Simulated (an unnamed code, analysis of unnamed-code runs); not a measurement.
# SrAl2S4 (Cccm), V_S hop (3.3 Å): attempt frequency at charge 0, part 2 of 2

Aim: the prefactor of a hop in SrAl2S4 (Cccm) (V_S hop (3.3 Å), charge 0) from the modes of the moving atom at the start and at the top of a path found beforehand. Model: a cell of 56 host atoms with 1 S taken out.

unnamed code; plane-wave PAW DFT, PBEsol; finite-difference force constants of the moving atom alone.

So far. Step 2 (Vibrations of the moving atom at the start point): The three modes are 186, 263 and 319 cm⁻¹: all real, a minimum for this atom with the others held.

## (3) Vibrations of the moving atom at the top of the path

The same at the top, where the mode along the path should be imaginary.

q0.top.modes/input.yaml

```yaml
crystal:
  lattice:
    - [0.0, 10.36681709, 10.41477452]
    - [5.91708563, 0.0, 10.41477452]
    - [5.91708563, 10.36681709, 0.0]
  atoms:
    - { symbol: Sr, position: [0.37159647, 0.87131998, 0.12890795] }
    - { symbol: Sr, position: [0.38604176, 0.88565563, 0.61432406] }
[... 3 atom lines left out ...]
    - { symbol: Sr, position: [0.11423792, 0.61431782, 0.88662202] }
[... 2 atom lines left out ...]
    - { symbol: Al, position: [0.1256285, 0.87414771, 0.10390492] }
    - { symbol: Al, position: [0.13122499, 0.86847373, 0.63392347] }
[... 2 atom lines left out ...]
    - { symbol: Al, position: [0.37474612, 0.62570413, 0.39708885] }
    - { symbol: Al, position: [0.36926414, 0.63128763, 0.86671819] }
[... 1 atom line left out ...]
    - { symbol: Al, position: [0.87996315, 0.12016777, 0.88037944] }
[... 12 atom lines left out ...]
    - { symbol: S, position: [0.25036179, 0.74976093, 0.75027057] }
[... 15 atom lines left out ...]
    - { symbol: S, position: [0.08161451, 0.08465962, 0.66815071] }
[... 1 atom line left out ...]
    - { symbol: S, position: [0.58568559, 0.58114079, 0.66499934] }
[... 5 atom lines left out ...]
    - { symbol: S, position: [0.41887041, 0.41506405, 0.83267925] }
[... 1 atom line left out ...]
    - { symbol: S, position: [0.91483836, 0.91863568, 0.83578652] }
  symmetry: { detect: false }
basis:
  ecutwfc: 420
  xc_grid: 2
hamiltonian:
  xc: pbesol
kpoints:
  mp_grid: { grid: [1, 1, 1], shift: [0.25, 0.25, 0.25] }
scf:
  occupations: { method: fixed }
  max_iter: 120
phonons:
  supercell: [1, 1, 1]
  displaced_sites: [28]
  amplitude: 0.02
```

Started as:

```bash
> dft run input.yaml --threads 4 --pin off --max-ram 7536MiB --backend cpu --events-out ev --progress --plain --runs-dir out
```

Numbers of over 12 decimals in the logs are rounded to 6 here.

The log of the run:

```text
[...]
Crystal: 55 atoms, lattice volume = 1277.713 Å³
Basis set: ecut = 420 eV, 24919 PW (Γ), exchange–correlation on 200×162×160 points (8 copies of the dense FFT grid, shifted against one another)
Bands: 212, of which v1, the nominal top of the filled ones, is band 157 counted from 1 (156 counted from 0)
Symmetry: 1 space group operations
k-points: 1
[...]
SCF iter   1: F=—  HF=-63839.075912 eV  |F-HF|=—  |Δ(HF+E_count)|=         —  Δρ=4.11e-3  dr2=3.87e-1  ethr=1.77e-3  ⟨swp⟩=5.0  Hψ=799  notcnv=0  defer=53
[...]
SCF iter  11: F=-63838.973533 eV  HF=-63838.973533 eV  |F-HF|=4.73e-10  |Δ(HF+E_count)|=   6.80e-9  Δρ=1.08e-7  dr2=3.43e-10  ethr=1.00e-12  ⟨swp⟩=21.0  Hψ=1815  notcnv=0
SCF 1 converged in 11 iterations: F = -63838.973533 eV  dr2 = 3.43e-10
[...]
SCF iter   8: F=-63838.973681 eV  HF=-63838.973681 eV  |F-HF|=1.46e-11  |Δ(HF+E_count)|=  8.44e-10  Δρ=6.03e-8  dr2=9.33e-11  ethr=1.00e-12  ⟨swp⟩=5.0  Hψ=776  notcnv=0
SCF 2 converged in 8 iterations: F = -63838.973681 eV  dr2 = 9.33e-11
[...]
SCF iter   7: F=-63838.973606 eV  HF=-63838.973606 eV  |F-HF|=1.46e-11  |Δ(HF+E_count)|=  2.91e-11  Δρ=1.39e-8  dr2=5.71e-12  ethr=1.00e-12  ⟨swp⟩=4.0  Hψ=523  notcnv=0
SCF 3 converged in 7 iterations: F = -63838.973606 eV  dr2 = 5.71e-12
[...]
SCF iter   9: F=-63838.972507 eV  HF=-63838.972507 eV  |F-HF|=2.18e-11  |Δ(HF+E_count)|=  4.00e-10  Δρ=4.13e-8  dr2=5.35e-11  ethr=1.00e-12  ⟨swp⟩=5.0  Hψ=683  notcnv=0
SCF 4 converged in 9 iterations: F = -63838.972507 eV  dr2 = 5.35e-11
[...]
SCF iter   6: F=-63838.972525 eV  HF=-63838.972525 eV  |F-HF|=7.28e-12  |Δ(HF+E_count)|=  6.55e-11  Δρ=3.94e-8  dr2=7.26e-11  ethr=1.00e-12  ⟨swp⟩=3.0  Hψ=640  notcnv=0
SCF 5 converged in 6 iterations: F = -63838.972525 eV  dr2 = 7.26e-11
[...]
SCF iter   9: F=-63838.971573 eV  HF=-63838.971573 eV  |F-HF|=3.64e-11  |Δ(HF+E_count)|=  4.00e-10  Δρ=3.19e-8  dr2=2.46e-11  ethr=1.00e-12  ⟨swp⟩=5.0  Hψ=725  notcnv=0
SCF 6 converged in 9 iterations: F = -63838.971573 eV  dr2 = 2.46e-11
[...]
SCF iter   6: F=-63838.971566 eV  HF=-63838.971566 eV  |F-HF|=6.55e-11  |Δ(HF+E_count)|=  2.91e-11  Δρ=3.64e-8  dr2=7.93e-11  ethr=1.00e-12  ⟨swp⟩=5.0  Hψ=597  notcnv=0
SCF 7 converged in 6 iterations: F = -63838.971566 eV  dr2 = 7.93e-11
SCF converged after 11 iterations
Free energy (F): -63838.973533 eV
[...]
Internal energy: -63838.973533 eV  (E = F + TS)
E sigma→0 (E₀):  -63838.973533 eV
Fermi energy:    5.779581 eV
[...]
--- Forces (eV/Å), atoms counted from 1 ---
  atom   1  Sr     0.00090145    -0.00148950     0.00551935
  atom   2  Sr    -0.00088283     0.00046883    -0.00494553
  [... 3 atoms left out ...]
  atom   6  Sr    -0.00143592     0.00032302     0.00495740
  [... 3 atoms left out ...]
  atom  10  Al     0.00585277     0.00062535     0.00017079
  [... 2 atoms left out ...]
  atom  13  Al    -0.00004562    -0.00257538     0.00002088
  atom  14  Al    -0.00382553     0.00154073     0.00003051
  [... 14 atoms left out ...]
  atom  29  S      0.00188230    -0.00044936     0.00017519
  [... 15 atoms left out ...]
  atom  45  S     -0.00019609    -0.00013884     0.00559440
  [... 1 atom left out ...]
  atom  47  S      0.00077128    -0.00122186     0.00365759
  [... 5 atoms left out ...]
  atom  53  S      0.00107579    -0.00108743    -0.00399136
  [... 1 atom left out ...]
  atom  55  S     -0.00033183    -0.00014696    -0.00603640
  max |Σ_I F_I| component: 8.09e-7 eV/Å
--- Band table (eV) ---
[...]
transpose residual: 8.5e-5 eV/Å²
[...]
frequencies among the named sites at Γ of the cell (cm⁻¹): -162.72 254.84 288.62
  unstable modes among the named sites: 1
  frequencies as built, with no sum rule (cm⁻¹): -162.72 254.84 288.62
  zero-point energy: 0.033690 eV/cell   skipped modes (ω ≤ 0): 1, of them read as no rigid motion or as one in doubt: 1 (1.000e0 modes/cell left out, lowest -162.72 cm⁻¹)
[...]
```

It took 2.4 min on 4 threads of Arm Neoverse N1, shared host; peak memory 1.8 GiB.

Numbers from this step:

* free energy: -63838.9735 eV
* frequencies of moving atom: -162.7, 254.8, 288.6 cm⁻¹ (negative: imaginary)

The three modes are 163i, 255 and 289 cm⁻¹: one imaginary, a saddle of first order for this atom with the others held.

## (4) Attempt frequency and hop rate

Analysis of the runs above: harmonic transition-state theory from the moving atom's modes alone (Vineyard), PBEsol.

It gives:

* attempt frequency: 6.378 THz

The hop rate by temperature:

```
temperature (K)  hop rate (1/s)
            200         9.8e-47
            300         4.0e-27
            400         2.5e-17
            600          1.6e-7
            800          0.0126
           1000            11.0
```

## (5) What came out

```yaml
attempt_frequency_attempt_frequency_and_hop_rate: 6.38 THz
```

The attempt frequency, the product of the three frequencies at the start over that of the two real ones at the top (Vineyard), is 6.4 THz. With the barrier of 2.33 eV it gives 1.6e-07 hops a second at 600 K along this one path; equivalent neighbouring sites multiply that. The host's atoms were held, though they move along the path too, so the prefactor is rough. Keep in mind: one k-point off the zone centre stands for the whole zone.

[Logs are printed without paths, hosts, clocks, repeated set-up lines and the standing remarks that a program may print on its own settings, such as how far it seeks lower states.]

[Hosts, paths, dates, database ids (printed as entryN), source tags and the programs' standing remarks are cut or masked in the printed files.]
